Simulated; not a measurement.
# MnS: parallel and opposed starts, part 2 of 2

Wanted: the moments of MnS and the energy of each order that was tried.

Plane-wave spin-polarised DFT; first run at r²SCAN with U = 1.6 eV on Mn d; each input names its own settings.

So far, largest site moment (μB): step 2 (order 1, typed as ferro ++) 4.48; step 3 (order 2, typed as antiferro q=(0,1/2,1/2) +−+−) 4.46.

In doubt: couplings from runs with rigid moments are approximate, which bears on exchange couplings and what follows from them.

## (4) Start 3: antiferro +−

Level of this step: r²SCAN with U = 1.6 eV on Mn d; plane-wave spin-polarised DFT, collinear, default PAW files, self-consistent single point.

A self-consistent run from these starting moments shows which magnetic state they lead to.

The shells start from the occupation matrices of the lowest run so far, in the hope that the orders share one orbital state.

Contents of input.yaml:

```yaml
crystal:
  lattice:
    - [1.8299960137, 1.0565486912, 5.9418405555]
    - [-1.8299960137, 1.0565486912, 5.9418405555]
    - [0.0, -2.1130973823, 5.9418405555]
  atoms:
    - { symbol: Mn, position: [0.0, 0.0, 0.0], spin: 4.5 }
    - { symbol: Mn, position: [0.5, 0.5, 0.5], spin: -4.5 }
    - { symbol: S, position: [0.74999955, 0.74999955, 0.74999955] }
    - { symbol: S, position: [0.25000045, 0.25000045, 0.25000045] }
magnetization:
  spin_polarized: true
kpoints:
  mp_grid: { grid: [10, 10, 10] }
hamiltonian:
  xc: r2scan
  hubbard:
    occupation_matrices:
      a0_more:
        matrix:
          - [0.9966, 0.0004, 0.0002, 0.0003, 0.0005]
          - [0.0004, 0.9919, 0.0001, 0.0002, 0.0035]
          - [0.0002, 0.0001, 0.9917, 0.0033, 0.0002]
          - [0.0003, 0.0002, 0.0033, 0.994, 0.0003]
          - [0.0005, 0.0035, 0.0002, 0.0003, 0.9943]
      a0_less:
        matrix:
          - [0.0304, -0.0006, -0.0003, -0.0005, -0.0009]
          - [-0.0006, 0.0841, -0.0013, 0.0004, -0.0385]
          - [-0.0003, -0.0013, 0.0856, -0.039, 0.0004]
          - [-0.0005, 0.0004, -0.039, 0.0586, -0.0011]
          - [-0.0009, -0.0385, 0.0004, -0.0011, 0.0574]
      a1_more:
        matrix:
          - [0.9966, 0.0004, 0.0002, 0.0003, 0.0005]
          - [0.0004, 0.9919, 0.0001, 0.0002, 0.0035]
          - [0.0002, 0.0001, 0.9917, 0.0033, 0.0002]
          - [0.0003, 0.0002, 0.0033, 0.994, 0.0003]
          - [0.0005, 0.0035, 0.0002, 0.0003, 0.9943]
      a1_less:
        matrix:
          - [0.0304, -0.0006, -0.0003, -0.0005, -0.0009]
          - [-0.0006, 0.0841, -0.0013, 0.0004, -0.0385]
          - [-0.0003, -0.0013, 0.0856, -0.039, 0.0004]
          - [-0.0005, 0.0004, -0.039, 0.0586, -0.0011]
          - [-0.0009, -0.0385, 0.0004, -0.0011, 0.0574]
    sites:
      - { site: 0, l: d, u_eff: 1.6, starting_ns: [{ spin: up, occupation_matrix: a0_more }, { spin: down, occupation_matrix: a0_less }] }
      - { site: 1, l: d, u_eff: 1.6, starting_ns: [{ spin: up, occupation_matrix: a1_less }, { spin: down, occupation_matrix: a1_more }] }
scf:
  occupations: { method: fermi_dirac, width: 0.1 }
  lower_state_search: "off"
checkpoint:
  write: ground.run
  compress: false
  write_wavefunctions: false
  write_every: 100000
```

Launch:

```console
> dft run input.yaml --threads 2 --pin off --max-ram 5120MiB --backend cpu --events-out ev --progress --plain --runs-dir out
```

Numbers of over 12 decimals in the logs are rounded to 6 here.

The program printed:

```text
[...]
Free energy (F): -9623.321067 eV
[...]
Internal energy: -9623.321066 eV  (E = F + TS)
E sigma→0 (E₀):  -9623.321066 eV
Entropy (-TS):   -0.000001 eV (-0.000 meV/atom)
Fermi energy:    10.925031 eV
[...]
--- Specified on-site occupations, and those of the state reported ---
  electrons in the specified blocks: 10.5692 specified, 10.6386 found
[...]
Occupation matrices written to <dir>
[key lines of the parts left out:]
SCF converged after 14 iterations
Magnetization: -0.0000 μB (21.0000 up, 21.0000 down)
```

Run time: 2.9 min. Hardware: 2 threads of Arm Neoverse V1, shared host; peak memory 2.6 GiB.

Site moment by atom:

```tsv
atom	site moment (μB)
Mn1	4.39
Mn2	-4.39
S3	0.00
S4	0.00
```

The run ends antiferromagnetic, with moments up to 4.39 μB, 40.1 meV an atom below the first run in free energy.

## (5) Start 4: antiferro q=(1/2,1/2,1/2) +−+−

A self-consistent run from these starting moments shows which magnetic state they lead to.

The shells start from the occupation matrices of the lowest run so far, in the hope that the orders share one orbital state.

This order needs a doubled cell of 8 atoms.

Contents of input.yaml:

```yaml
crystal:
  lattice:
    - [3.6599920274, 2.1130973824, 11.883681111]
    - [0.0, 2.1130973824, 11.883681111]
    - [1.8299960137, -1.0565486911, 11.883681111]
  atoms:
    - { symbol: Mn, position: [0.0, 0.0, 0.0], spin: 4.5 }
    - { symbol: Mn, position: [0.5, 0.0, 0.0], spin: -4.5 }
    - { symbol: Mn, position: [0.75, 0.5, 0.5], spin: 4.5 }
    - { symbol: Mn, position: [0.25, 0.5, 0.5], spin: -4.5 }
    - { symbol: S, position: [0.625000225, 0.74999955, 0.74999955] }
    - { symbol: S, position: [0.125000225, 0.74999955, 0.74999955] }
    - { symbol: S, position: [0.874999775, 0.25000045, 0.25000045] }
    - { symbol: S, position: [0.374999775, 0.25000045, 0.25000045] }
magnetization:
  spin_polarized: true
kpoints:
  mp_grid: { grid: [5, 10, 10] }
hamiltonian:
  xc: r2scan
  hubbard:
    occupation_matrices:
      a0_more:
        matrix:
          - [0.9965, 0.0, 0.0, 0.0, 0.0]
          - [0.0, 0.9913, 0.0, 0.0, 0.0043]
          - [0.0, 0.0, 0.9913, 0.0043, 0.0]
          - [0.0, 0.0, 0.0043, 0.9928, 0.0]
          - [0.0, 0.0043, 0.0, 0.0, 0.9928]
      a0_less:
        matrix:
          - [0.0299, 0.0, 0.0, 0.0, 0.0]
          - [0.0, 0.0966, 0.0, 0.0, -0.049]
          - [0.0, 0.0, 0.0966, -0.049, 0.0]
          - [0.0, 0.0, -0.049, 0.0657, 0.0]
          - [0.0, -0.049, 0.0, 0.0, 0.0657]
      a1_more:
        matrix:
          - [0.9965, 0.0, 0.0, 0.0, 0.0]
          - [0.0, 0.9913, 0.0, 0.0, 0.0043]
          - [0.0, 0.0, 0.9913, 0.0043, 0.0]
          - [0.0, 0.0, 0.0043, 0.9928, 0.0]
          - [0.0, 0.0043, 0.0, 0.0, 0.9928]
      a1_less:
        matrix:
          - [0.0299, 0.0, 0.0, 0.0, 0.0]
          - [0.0, 0.0966, 0.0, 0.0, -0.049]
          - [0.0, 0.0, 0.0966, -0.049, 0.0]
          - [0.0, 0.0, -0.049, 0.0657, 0.0]
          - [0.0, -0.049, 0.0, 0.0, 0.0657]
    sites:
      - { site: 0, l: d, u_eff: 1.6, starting_ns: [{ spin: up, occupation_matrix: a0_more }, { spin: down, occupation_matrix: a0_less }] }
      - { site: 1, l: d, u_eff: 1.6, starting_ns: [{ spin: up, occupation_matrix: a0_less }, { spin: down, occupation_matrix: a0_more }] }
      - { site: 2, l: d, u_eff: 1.6, starting_ns: [{ spin: up, occupation_matrix: a1_more }, { spin: down, occupation_matrix: a1_less }] }
      - { site: 3, l: d, u_eff: 1.6, starting_ns: [{ spin: up, occupation_matrix: a1_less }, { spin: down, occupation_matrix: a1_more }] }
scf:
  occupations: { method: fermi_dirac, width: 0.1 }
  lower_state_search: "off"
checkpoint:
  write: ground.run
  compress: false
  write_wavefunctions: false
  write_every: 100000
```

The program printed:

```text
[...]
Crystal: 8 atoms, lattice volume = 137.861 Å³
Basis set: ecut = 500 eV, 3535 PW (Γ), exchange–correlation on 384×360×360 points (64 copies of the dense FFT grid, shifted against one another)
Bands: 62, of which v1, the nominal top of the filled ones, is band 42 counted from 1 (41 counted from 0)
Symmetry: 12 space group operations
[...]
Free energy (F): -19246.530630 eV
[...]
Internal energy: -19246.530549 eV  (E = F + TS)
E sigma→0 (E₀):  -19246.530589 eV
Entropy (-TS):   -0.000081 eV (-0.010 meV/atom)
Fermi energy:    10.856472 eV
[...]
--- Specified on-site occupations, and those of the state reported ---
  electrons in the specified blocks: 21.2768 specified, 21.2140 found
[...]
Occupation matrices written to <dir>
[key lines of the parts left out:]
SCF converged after 15 iterations
Magnetization: 0.0000 μB (42.0000 up, 42.0000 down)
```

Run time: 2.4 min. Hardware: 2 threads; peak memory 3.9 GiB; 4.7 min of CPU time.

The run ends antiferromagnetic, with moments up to 4.43 μB, 26.1 meV an atom below the first run in free energy.

## (6) Run 5 (antiferro q=(0,1/2,1/2) +−+−)

An open shell under U can end in several orbital states, so this order is run again from the occupation matrices of the lowest run so far.

input.yaml, the sections that differ from step 5:

```yaml
crystal:
  lattice:
    - [1.8299960137, 1.0565486912, 5.9418405555]
    - [-3.6599920274, 2.1130973824, 11.883681111]
    - [-1.8299960137, -1.0565486911, 11.883681111]
  atoms:
    - { symbol: Mn, position: [0.0, 0.0, 0.0], spin: 4.5 }
    - { symbol: Mn, position: [0.0, 0.5, 0.0], spin: -4.5 }
    - { symbol: Mn, position: [0.5, 0.0, 0.5], spin: 4.5 }
    - { symbol: Mn, position: [0.5, 0.5, 0.5], spin: -4.5 }
    - { symbol: S, position: [0.74999955, 0.0, 0.74999955] }
    - { symbol: S, position: [0.74999955, 0.5, 0.74999955] }
    - { symbol: S, position: [0.25000045, 0.0, 0.25000045] }
    - { symbol: S, position: [0.25000045, 0.5, 0.25000045] }
kpoints:
  mp_grid: { grid: [10, 5, 10] }
# magnetization, hamiltonian, scf, checkpoint: as in step 5
```

The program printed:

```text
[...]
Crystal: 8 atoms, lattice volume = 137.861 Å³
Basis set: ecut = 500 eV, 3507 PW (Γ), exchange–correlation on 192×384×360 points (64 copies of the dense FFT grid, shifted against one another)
Bands: 62, of which v1, the nominal top of the filled ones, is band 42 counted from 1 (41 counted from 0)
Symmetry: 8 space group operations
[...]
Free energy (F): -19246.399374 eV
[...]
Internal energy: -19246.398767 eV  (E = F + TS)
E sigma→0 (E₀):  -19246.399071 eV
Entropy (-TS):   -0.000607 eV (-0.076 meV/atom)
Fermi energy:    11.113186 eV
[...]
--- Specified on-site occupations, and those of the state reported ---
  electrons in the specified blocks: 21.2768 specified, 21.1389 found
[...]
Occupation matrices written to <dir>
[key lines of the parts left out:]
SCF converged after 15 iterations
Magnetization: 0.0000 μB (42.0000 up, 42.0000 down)
```

The job ended after 3.3 min (2 threads; peak memory 3.8 GiB; 6.5 min of CPU time).

The run ends antiferromagnetic, with moments up to 4.46 μB, 9.71 meV an atom below the first run in free energy.

It ends on the same state as the earlier run of this order.

## (7) Run 6 (ferro ++)

The same order again, its shells started from the orbital state of the lowest run.

Contents of input.yaml:

```yaml
crystal:
  lattice:
    - [1.8299960137, 1.0565486912, 5.9418405555]
    - [-1.8299960137, 1.0565486912, 5.9418405555]
    - [0.0, -2.1130973823, 5.9418405555]
  atoms:
    - { symbol: Mn, position: [0.0, 0.0, 0.0], spin: 4.5 }
    - { symbol: Mn, position: [0.5, 0.5, 0.5], spin: 4.5 }
    - { symbol: S, position: [0.74999955, 0.74999955, 0.74999955] }
    - { symbol: S, position: [0.25000045, 0.25000045, 0.25000045] }
magnetization:
  spin_polarized: true
kpoints:
  mp_grid: { grid: [10, 10, 10] }
hamiltonian:
  xc: r2scan
  hubbard:
    occupation_matrices:
      a0_more:
        matrix:
          - [0.9965, 0.0, 0.0, 0.0, 0.0]
          - [0.0, 0.9913, 0.0, 0.0, 0.0043]
          - [0.0, 0.0, 0.9913, 0.0043, 0.0]
          - [0.0, 0.0, 0.0043, 0.9928, 0.0]
          - [0.0, 0.0043, 0.0, 0.0, 0.9928]
      a0_less:
        matrix:
          - [0.0299, 0.0, 0.0, 0.0, 0.0]
          - [0.0, 0.0966, 0.0, 0.0, -0.049]
          - [0.0, 0.0, 0.0966, -0.049, 0.0]
          - [0.0, 0.0, -0.049, 0.0657, 0.0]
          - [0.0, -0.049, 0.0, 0.0, 0.0657]
      a1_more:
        matrix:
          - [0.9965, 0.0, 0.0, 0.0, 0.0]
          - [0.0, 0.9913, 0.0, 0.0, 0.0043]
          - [0.0, 0.0, 0.9913, 0.0043, 0.0]
          - [0.0, 0.0, 0.0043, 0.9928, 0.0]
          - [0.0, 0.0043, 0.0, 0.0, 0.9928]
      a1_less:
        matrix:
          - [0.0299, 0.0, 0.0, 0.0, 0.0]
          - [0.0, 0.0966, 0.0, 0.0, -0.049]
          - [0.0, 0.0, 0.0966, -0.049, 0.0]
          - [0.0, 0.0, -0.049, 0.0657, 0.0]
          - [0.0, -0.049, 0.0, 0.0, 0.0657]
    sites:
      - { site: 0, l: d, u_eff: 1.6, starting_ns: [{ spin: up, occupation_matrix: a0_more }, { spin: down, occupation_matrix: a0_less }] }
      - { site: 1, l: d, u_eff: 1.6, starting_ns: [{ spin: up, occupation_matrix: a1_more }, { spin: down, occupation_matrix: a1_less }] }
scf:
  occupations: { method: fermi_dirac, width: 0.1 }
  lower_state_search: "off"
checkpoint:
  write: ground.run
  compress: false
  write_wavefunctions: false
  write_every: 100000
```

The program printed:

```text
[...]
Crystal: 4 atoms, lattice volume = 68.931 Å³
Basis set: ecut = 500 eV, 1767 PW (Γ), FFT grids on a1−a3, a2−a3, a3, exchange–correlation on 108×108×192 points (64 copies of the dense FFT grid, shifted against one another)
Bands: 31, of which v1, the nominal top of the filled ones, is band 21 counted from 1 (20 counted from 0)
Symmetry: 24 space group operations
[...]
Free energy (F): -9623.160849 eV
[...]
Internal energy: -9623.158267 eV  (E = F + TS)
E sigma→0 (E₀):  -9623.159558 eV
Entropy (-TS):   -0.002582 eV (-0.646 meV/atom)
Fermi energy:    10.885108 eV
[...]
--- Specified on-site occupations, and those of the state reported ---
  electrons in the specified blocks: 10.6384 specified, 10.5598 found
[...]
Occupation matrices written to <dir>
[key lines of the parts left out:]
SCF converged after 16 iterations
Magnetization: 9.9944 μB (25.9972 up, 16.0028 down)
```

The job ended after 50 s (2 threads; peak memory 0.87 GiB).

The run ends ferromagnetic, with moments up to 4.48 μB.

It ends on the same state as the earlier run of this order.

## (8) Energies of the orders

Lowest of the starts tried; no proof of the ground state. Ranking, by row:

```tsv
typed order	final state	order kept	energy over the lowest (meV an atom)	energy (meV a magnetic atom)	largest moment (μB)	net moment (μB a cell)	atoms
antiferro +-	antiferromagnetic	yes	0	0	4.387	0	4
antiferro q=(1/2,1/2,1/2) +-+-	antiferromagnetic	yes	13.94	27.88	4.429	0	8
antiferro q=(0,1/2,1/2) +-+-	antiferromagnetic	yes	30.34	60.69	4.46	0	8
ferro ++	ferromagnetic	yes	40.05	80.11	4.485	9.994	4
```

## (9) Check by the couplings

Couplings from a run on the lowest state (rigid moments), for some of the shells:

```tsv
pair	distance (Å)	mean J (meV)	range within the shell (meV)
Mn–Mn	3.65	-1.57	0
Mn–Mn	3.66	-1.55	0
Mn–Mn	5.17	-4.82	0
Mn–Mn	6.31	-0.113	0
Mn–Mn	6.33	-0.149	0
Mn–Mn	6.34	-0.120	0
Mn–Mn	7.29	-0.306	0
Mn–Mn	7.32	-0.279	0
```

With E = −Σ J e·e over ordered pairs, summed pair by pair out to 11.53 Å, the orders cost (meV a magnetic atom):

```tsv
typed order	self-consistent	from the couplings
antiferro +-	0.0	0.0
antiferro q=(1/2,1/2,1/2) +-+-	27.9	34.7
antiferro q=(0,1/2,1/2) +-+-	60.7	50.7
ferro ++	80.1	83.7
```

## (10) Results

```yaml
lowest_state_found: antiferromagnetic (typed antiferro +−)
largest_site_moment_in_that_state: 4.39 μB
net_moment_a_cell_in_that_state: 0 μB
next_state: antiferromagnetic, 27.9 meV a magnetic atom higher
```

Of the runs that finished, the antiferromagnetic state from the start «antiferro +−» lies lowest, with moments up to 4.39 μB, 28 meV a magnetic atom below the next, another antiferromagnetic state. The moments on Mn change by no more than 3 % between the orders, so they keep their size. The couplings rank the orders as the self-consistent runs do; the largest miss is 9.98 meV, on an order at 60.7 meV.

Caveats: Only the starts of this study were tried, which is no proof of the ground state: further patterns and wavevectors are not in the ranking. The cell is a computed entry of a database, at its computed volume; whether it is the phase that this substance takes at low temperature was not checked, so the results belong to this structure alone. The program's own search for lower states was off in the run that this rests on.

[Logs and program files are shortened in this print: banners, set-up blocks, solver, clock and traceback lines can be left out without a mark of their own.]

[Logs are printed without paths, hosts, clocks, repeated set-up lines and the standing remarks that a program may print on its own settings, such as how far it seeks lower states.]

[Hosts, paths, dates, database ids (printed as entryN), source tags and the programs' standing remarks are cut or masked in the printed files.]

[Where a cell is said to come from a database of computed structures, the database is the Materials Project.]
